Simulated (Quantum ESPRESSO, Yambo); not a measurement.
## TiS3 (P2_1/m): G0W0 in Yambo against the screening cutoff

Aim: move the screening cutoff of a G0W0 run on TiS3 (P2_1/m) over a wide range.

Main program and level: Yambo 5.3.0; LDA and many-body steps on it, plane waves.

This is a report of a sequence of runs, with most program output left out.

The database entry behind the starting cell differs from later determinations by our own check (axes up to 0.6 % short), so it need not match the best structure at ambient conditions.

### 1. The structure

Symmetry: P2_1/m, No. 11, monoclinic system. The conventional cell has a = 4.948 Å, b = 3.379 Å, c = 8.748 Å, α = 90.00°, β = 97.62°, γ = 90.00°. Ti has 8 S at 2.44 to 2.63 Å nearest. Nearest to S lie 1 S at 2.04 Å and 2 Ti at 2.45 Å. Nearest to S lie 4 Ti at 2.44 to 2.63 Å. Nearest to S lie 1 S at 2.04 Å and 2 Ti at 2.46 Å. Farther neighbours and most contacts between anions are not listed.

Coordinates:

```
Ti S
1.0
     4.94760    0.00000    0.00000
     0.00000    3.37870    0.00000
    -1.15954    0.00000    8.67071
Ti S
2 6
Cartesian
  1.2349 0.8447 1.3138
  2.5532 2.5340 7.3569
  1.5293 0.8447 5.8999
  2.2587 2.5340 2.7708
  3.7113 0.8447 0.4425
  0.0768 2.5340 8.2283
  3.5704 0.8447 5.8889
  0.2177 2.5340 2.7818
```

Geometry: measured (diffraction); atoms relaxed with LDA. The runs that relaxed it are not among those shown.

### 2. 1 Ha

This step: Yambo 5.3.0; G0W0 on LDA, plane waves, norm-conserving pseudopotentials.

Now the one-shot GW correction: screening in the RPA, then the self-energy of the levels asked for.

Input file gw7.in:

```
HF_and_locXC
gw0
dyson
ppa
em1d
rim_cut
RandQpts= 1000000
RandGvec= 1 RL
EXXRLvcs= 76 Ry
VXCRLvcs= 304 Ry
Chimod= "HARTREE"
% BndsRnXp
 1 | 101 |
%
NGsBlkXp= 2 Ry
% LongDrXp
 1 | 1 | 1 |
%
% GbndRnge
 1 | 101 |
%
DysSolver= "n"
ExtendOut
PPAPntXp= 27.21138 eV
% QPkrange
 1 | 1 | 29 | 32 |
 2 | 2 | 29 | 32 |
%
```

Run with:

```
$ OMP_NUM_THREADS=2 mpirun -n 2 yambo -F gw7.in -J gw7 -C gw7 > gw7.log
```

Run time: 2.4 min. Hardware: 2 MPI ranks of Arm Neoverse V2, shared host; peak memory 2.6 GiB.

Numbers from this step:

| Quantity | Value |
| --- | --- |
| G0W0 gap on the points computed | 1.043 eV |
| starting gap on the mesh | 0.1365 eV |
| k of the valence top | 0, 0, 0 |
| k of the conduction bottom | 0, 0, -0.5 |
| least direct G0W0 gap on the computed points | 1.063 eV |
| Z at the valence top | 0.7880 |
| Z at the conduction bottom | 0.7771 |

The gap on the mesh goes from 0.14 eV to 1.04 eV, a correction of +0.91 eV.

### 3. 1.75 Ha

gw8.in, as its differences from gw7.in of step 2:

```diff
@@ -14,3 +14,3 @@
 %
-NGsBlkXp= 2 Ry
+NGsBlkXp= 3.5 Ry
 % LongDrXp
```

Run with:

```
$ OMP_NUM_THREADS=2 mpirun -n 2 yambo -F gw8.in -J gw8 -C gw8 > gw8.log
```

Wall time 2.6 min (2 MPI ranks); peak memory 2.6 GiB.

This step gave:

```yaml
g0w0_gap_on_the_points_computed: 0.9661 eV
starting_gap_on_the_mesh: 0.1365 eV
k_of_the_valence_top: 0, 0, 0
k_of_the_conduction_bottom: 0, 0, -0.5
least_direct_g0w0_gap_on_the_computed_points: 0.9858 eV
z_at_the_valence_top: 0.7771
z_at_the_conduction_bottom: 0.7677
```

Against the run before, the gap moves by −0.077 eV.

### 4. 3.5 Ha

gw9.in, as its differences from gw8.in of step 3:

```diff
@@ -14,3 +14,3 @@
 %
-NGsBlkXp= 3.5 Ry
+NGsBlkXp= 7 Ry
 % LongDrXp
```

Run with:

```
$ OMP_NUM_THREADS=2 mpirun -n 2 yambo -F gw9.in -J gw9 -C gw9 > gw9.log
```

Wall time 4.2 min (2 MPI ranks); peak memory 2.6 GiB.

Numbers from this step:

| Quantity | Value |
| --- | --- |
| G0W0 gap on the points computed | 1.028 eV |
| starting gap on the mesh | 0.1365 eV |
| k of the valence top | 0, 0, 0 |
| k of the conduction bottom | 0, 0, -0.5 |
| least direct G0W0 gap on the computed points | 1.045 eV |

Against the run before, the gap moves by +0.062 eV.

### 5. 4.5 Ha

gw10.in, as its differences from gw9.in of step 4:

```diff
@@ -14,3 +14,3 @@
 %
-NGsBlkXp= 7 Ry
+NGsBlkXp= 9 Ry
 % LongDrXp
```

Run with:

```
$ OMP_NUM_THREADS=2 mpirun -n 2 yambo -F gw10.in -J gw10 -C gw10 > gw10.log
```

Run time: 6.3 min. Hardware: 2 MPI ranks; peak memory 2.6 GiB.

Numbers from this step:

| Item | Value |
| --- | --- |
| G0W0 gap on the points computed | 1.038 eV |
| starting gap on the mesh | 0.1365 eV |
| k of the valence top | 0, 0, 0 |
| k of the conduction bottom | 0, 0, -0.5 |
| least direct G0W0 gap on the computed points | 1.054 eV |

Against the run before, the gap moves by +0.010 eV.

### 6. 5.5 Ha

gw11.in, as its differences from gw10.in of step 5:

```diff
@@ -14,3 +14,3 @@
 %
-NGsBlkXp= 9 Ry
+NGsBlkXp= 11 Ry
 % LongDrXp
```

Run with:

```
$ OMP_NUM_THREADS=2 mpirun -n 2 yambo -F gw11.in -J gw11 -C gw11 > gw11.log
```

Run time: 9.8 min. Hardware: 2 MPI ranks; peak memory 2.6 GiB; 37 min of CPU time.

Numbers from this step:

| Property | Result |
| --- | --- |
| G0W0 gap on the points computed | 1.063 eV |
| starting gap on the mesh | 0.1365 eV |
| k of the valence top | 0, 0, 0 |
| k of the conduction bottom | 0, 0, -0.5 |
| least direct G0W0 gap on the computed points | 1.079 eV |

Against the run before, the gap moves by +0.025 eV.

### 7. Side by side

Times are wall times on 2 MPI ranks of Arm Neoverse V2, shared host, good to a factor of about two.

| run | mesh | bands | screening cutoff (eV) | DFT gap (eV) | gap on the mesh (eV) | direct (eV) | time |
| --- | --- | --- | --- | --- | --- | --- | --- |
| 1 Ha | 4×4×2 | 101 | 27.2 | 0.136 | 1.043 | 1.063 | 2.4 min |
| 1.75 Ha | 4×4×2 | 101 | 47.6 | 0.136 | 0.966 | 0.986 | 2.6 min |
| 3.5 Ha | 4×4×2 | 101 | 95.2 | 0.136 | 1.028 | 1.045 | 4.2 min |
| 4.5 Ha | 4×4×2 | 101 | 122.5 | 0.136 | 1.038 | 1.054 | 6.3 min |
| 5.5 Ha | 4×4×2 | 101 | 149.7 | 0.136 | 1.063 | 1.079 | 9.8 min |

### 8. Outcome

```json
{
 "1 Ha": "1.043 eV",
 "1.75 Ha": "0.966 eV",
 "3.5 Ha": "1.028 eV",
 "4.5 Ha": "1.038 eV",
 "5.5 Ha": "1.063 eV",
 "known limits": "not at the basis limit; coarse k mesh"
}
```

The setting moved: screening cutoff. From 1 Ha to 5.5 Ha the gap moves by +0.02 eV, for 4.1 times the time, not steadily: it passes through 0.97 eV. The last step still moves it by +0.025 eV. Bands and screening cutoff are coupled, so a series along one setting does not show full convergence. Bands and cutoff are finite, so the gap is not at the basis limit. The miss can reach some tenths of an eV and take either sign; the mesh is an error of its own. In the G0W0 runs levels were corrected at 2 k points alone, so a gap called «on the mesh» is the least over those, and an edge elsewhere would be missed. The 4×4×2 mesh is coarse for this cell, which bears on the long-range parts of exchange and screening.

[Paths, hosts, dates, memory and timing lines, banners, echoed tables and standing remarks are left out of the program output.]

[Logs are printed without paths, hosts, clocks, repeated set-up lines and the standing remarks that a program may print on its own settings, such as how far it seeks lower states.]

[Runs of the session that timed out or met a known fault of the program may be left out.]

[Hosts, paths, dates, database ids (printed as entryN), source tags and the programs' standing remarks are cut or masked in the printed files.]

[This study's Quantum ESPRESSO runs used version 7.5.]
